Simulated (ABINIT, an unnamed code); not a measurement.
# A GW chain in ABINIT: MgO (P6_3/mmc), part 3 of 3

Wanted: ground state, empty states, screening and self-energy for MgO (P6_3/mmc).

ABINIT 10.8.3; LDA and many-body steps on it, plane waves. Known limits of the many-body steps: not at the basis limit; coarse k mesh.

So far. Step 4 (Empty states on the mesh, 3×3×4 mesh, 95 bands): On this mesh the gap is 3.366 eV. Step 5 (Screening, 3×3×4 mesh, 87 bands, screening to 176.9 eV): Local fields lower ε∞ by 7 %. On a Γ-centred mesh this coarse the value itself is usually too large, while a short band sum pulls it down.

### Step 6. Self-energy, 3×3×4 mesh, 87 bands, screening to 176.9 eV

The self-energy is evaluated for the states that the input lists, and the levels follow from it, in one-shot runs by the linearised quasiparticle equation.

This step: G0W0 on LDA, plane waves, norm-conserving pseudopotentials.

run.abi reads:

```
acell 3*1.0 Angstrom
rprim 
  3.486377862706 0.000000000024 0.000000000000
  -1.743188931373 3.019291796283 0.000000000000
  0.000000000000 0.000000000000 4.178041220000
ntypat 2
znucl 12 8
natom 4
typat 1 1 2 2
xred 
  0.666666666667 0.333333333333 0.750000000000
  0.333333333333 0.666666666667 0.250000000000
  0.666666666667 0.333333333333 0.250000000000
  0.333333333333 0.666666666667 0.750000000000
pp_dirpath "pseudos"
pseudos "Mg.upf, O.upf"
ecut 38
ngkpt 3 3 4
nshiftk 1
shiftk 0 0 0
kptopt 1
chksymbreak 0
istwfk *1
occopt 1
irdwfk 1
optdriver 4
nband 87
gwcalctyp 0
ecutsigx 38
symsigma 1
nkptgw 1
kptgw 
  0.0000000000 0.0000000000 0.0000000000
bdgw 
  14 18
ecuteps 6.5
irdscr 1
ppmodel 1
indata_prefix "in"
outdata_prefix "out"
tmpdata_prefix "tmp"
```

On the command line:

```console
$ OMP_NUM_THREADS=1 mpirun -n 4 abinit run.abi > log
```

Numbers of over 12 decimals in the logs are rounded to 6 here.

What it wrote:

```text
.Version 10.8.3 of ABINIT. v10.8.2 released Aug 2026.

 Symmetries : space group P6_3/m m c (#194); Bravais hP (primitive hexag.)
[... echo of the input left out ...]
== DATASET  1 ==================================================================
-   mpi_nproc: 4, omp_nthreads: 1 (-1 if OMP is not activated)

--- !DatasetInfo
iteration_state: {dtset: 1, }
dimensions: {natom: 4, nkpt: 9, mband: 87, nsppol: 1, nspinor: 1, nspden: 1, mpw: 3333, }
cutoff_energies: {ecut:  38.0, pawecutdg:  -1.0, }
electrons: {nelect:   3.20000000E+01, charge:   0.00000000E+00, occopt:   1.00000000E+00, tsmear:   1.00000000E-02, }

 SIGMA: Calculation of the GW corrections

 Based on a program developped by R.W. Godby, V. Olevano, G. Onida, and L. Reining.
 Incorporated in ABINIT by V. Olevano, G.-M. Rignanese, and M. Torrent.
.Using double precision arithmetic ; gwpc =  8

[... cell and pseudopotentials left out ...]
--------------------------------------------------------------------------------

 ==== K-mesh for the wavefunctions ====
 Number of points in the irreducible wedge :     9
[... list of points left out ...]
 Together with 24 symmetry operations and time-reversal symmetry
 yields    36 points in the full Brillouin Zone.

 ==== Q-mesh for screening function ====
 Number of points in the irreducible wedge :     9
[... list of points left out ...]
 Together with 24 symmetry operations and time-reversal symmetry
 yields    36 points in the full Brillouin Zone.

 vcoul_init : cutoff-mode = AUXILIARY_FUNCTION
 q-points for optical limit:   1
     1)      0.000010    0.000020    0.000030
 setmesh: FFT mesh size selected  =    36x   36x   48
          total number of points  =        62208

 Number of electrons calculated from density =   32.0000; Expected =   32.0000
 average of density, n =  0.107820
 r_s =    1.3034
 omega_plasma =   31.6742 [eV]

 === KS Band Gaps ===
  >>>> For spin  1
   Minimum direct gap =   3.3664 [eV], located at k-point      :   0.0000  0.0000  0.0000
   Fundamental gap    =   3.3664 [eV], Top of valence bands at :   0.0000  0.0000  0.0000
                                       Bottom of conduction at :   0.0000  0.0000  0.0000
 SIGMA fundamental parameters:
 PLASMON POLE MODEL  1
 number of plane-waves for SigmaX                 3327
 number of plane-waves for SigmaC and W            225
 number of plane-waves for wavefunctions          3327
 number of bands                                    87
 number of independent spin polarizations            1
 number of spinorial components                      1
 number of k-points in IBZ                           9
 number of q-points in IBZ                           9
 number of symmetry operations                      24
 number of k-points in BZ                           36
 number of q-points in BZ                           36
 number of frequencies for dSigma/dE                 9
 frequency step for dSigma/dE [eV]                0.25
 number of omega for Sigma on real axis              0
 max omega for Sigma on real axis  [eV]           0.00
 zcut for avoiding poles [eV]                     0.10

 EPSILON^-1 parameters (SCR file):
 dimension of the eps^-1 matrix on file            225
 dimension of the eps^-1 matrix used               225
 number of plane-waves for wavefunctions          3327
 number of bands                                    87
 number of q-points in IBZ                           9
 number of frequencies                               2
 number of real frequencies                          1
 number of imag frequencies                          1

 matrix elements of self-energy operator (all in [eV])

 Perturbative Calculation

--- !SelfEnergy_ee
iteration_state: {dtset: 1, }
kpoint     : [   0.000,    0.000,    0.000, ]
spin       : 1
KS_gap     :    3.366
QP_gap     :    5.588
Delta_QP_KS:    2.222
data: !SigmaeeData |
     Band     E0 <VxcDFT>   SigX SigC(E0)      Z dSigC/dE  Sig(E)    E-E0       E
       14   2.123 -18.920 -24.451   4.169   0.799  -0.252 -20.008  -1.088   1.035
       15   2.123 -18.920 -24.451   4.169   0.799  -0.252 -20.008  -1.088   1.035
       16   2.920 -19.927 -25.206   4.108   0.801  -0.249 -20.864  -0.938   1.982
       17   6.286 -11.373  -6.894  -2.983   0.858  -0.165 -10.089   1.284   7.571
       18  12.186 -10.863  -5.032  -3.768   0.864  -0.157  -9.079   1.783  13.970

== END DATASET(S) ==============================================================
================================================================================

 -outvars: echo values of variables after computation  --------
           etotal      0.0000000000E+00
            nband          87
             nkpt           9
          spgroup         194
 [... the other variables as echoed above ...]

 Calculation completed.
```

Numbers from this step:

```
G0W0 gap on the points computed              : 5.589 eV
starting gap on the mesh                     : 3.366 eV
k of the valence top                         : 0, 0, 0
k of the conduction bottom                   : 0, 0, 0
Z at the valence top                         : 0.801
Z at the conduction bottom                   : 0.858
least direct G0W0 gap on the computed points : 5.589 eV
```

The gap on the mesh goes from 3.37 eV to 5.59 eV, a correction of +2.22 eV.

Limits: finite bands, cutoff and mesh; coarse k mesh. v1 is the top filled band, c1 the lowest empty one. The levels before and after the correction (eV, zero at the valence-band top of each column):

|  | conduction bottom | valence top |
| --- | --- | --- |
| Kohn-Sham | 3.37 | 0.00 |
| G0W0 | 5.59 | 0.00 |

|  | level | energy (eV) |
| --- | --- | --- |
| Kohn-Sham | Γ v3-v2 | -0.797 |
| Kohn-Sham | Γ v1 | 0.000 |
| Kohn-Sham | Γ c1 | 3.366 |
| Kohn-Sham | Γ c2 | 9.266 |
| G0W0 | Γ v3-v2 | -0.947 |
| G0W0 | Γ v1 | 0.000 |
| G0W0 | Γ c1 | 5.589 |
| G0W0 | Γ c2 | 11.988 |

### Step 8. Outcome

- LDA gap: 3.37 eV, direct
- G0W0 gap on the mesh: 5.59 eV
- GW settings: 3×3×4 mesh, 87 bands, screening to 176.9 eV, Godby-Needs plasmon pole
- known limits: not at the basis limit; coarse k mesh

What this shows: G0W0 moves the gap on the mesh from 3.37 eV to 5.59 eV (+2.22 eV), with Z of 0.80 and 0.86 at the edges. Local fields lower the RPA ε∞ on this mesh from 3.23 to 2.99; a Γ-centred mesh this coarse tends to raise both, most where the direct gap is narrow, while a short band sum lowers them. Only 1 of the mesh's irreducible points was corrected, so a valley elsewhere could overtake. The dearest step here is «empty states on the mesh». Bands and cutoff are finite, so the gap is not at the basis limit. The miss can reach some tenths of an eV and take either sign; the mesh is an error of its own. In the G0W0 run levels were corrected at 1 k point alone, so a gap called «on the mesh» is the least over those, and an edge elsewhere would be missed. The 3×3×4 mesh is coarse for this cell, which bears on the long-range parts of exchange and screening.

[Paths, hosts, dates, memory and timing lines, banners, echoed tables and standing remarks are left out of the program output.]

[Logs are printed without paths, hosts, clocks, repeated set-up lines and the standing remarks that a program may print on its own settings, such as how far it seeks lower states.]

[Runs of the session that timed out or met a known fault of the program may be left out.]

[Hosts, paths, dates, database ids (printed as entryN), source tags and the programs' standing remarks are cut or masked in the printed files.]

[G0W0 gaps are taken among the corrected bands and points alone; a level outside them can change the order at an edge.]

[Where the unnamed code stands beside ABINIT at settings called matched, ABINIT's density can come from a denser mesh and the files from another edition; pairs whose starting gaps differed by over 0.03 eV were left out, so agreement reads better than it is.]
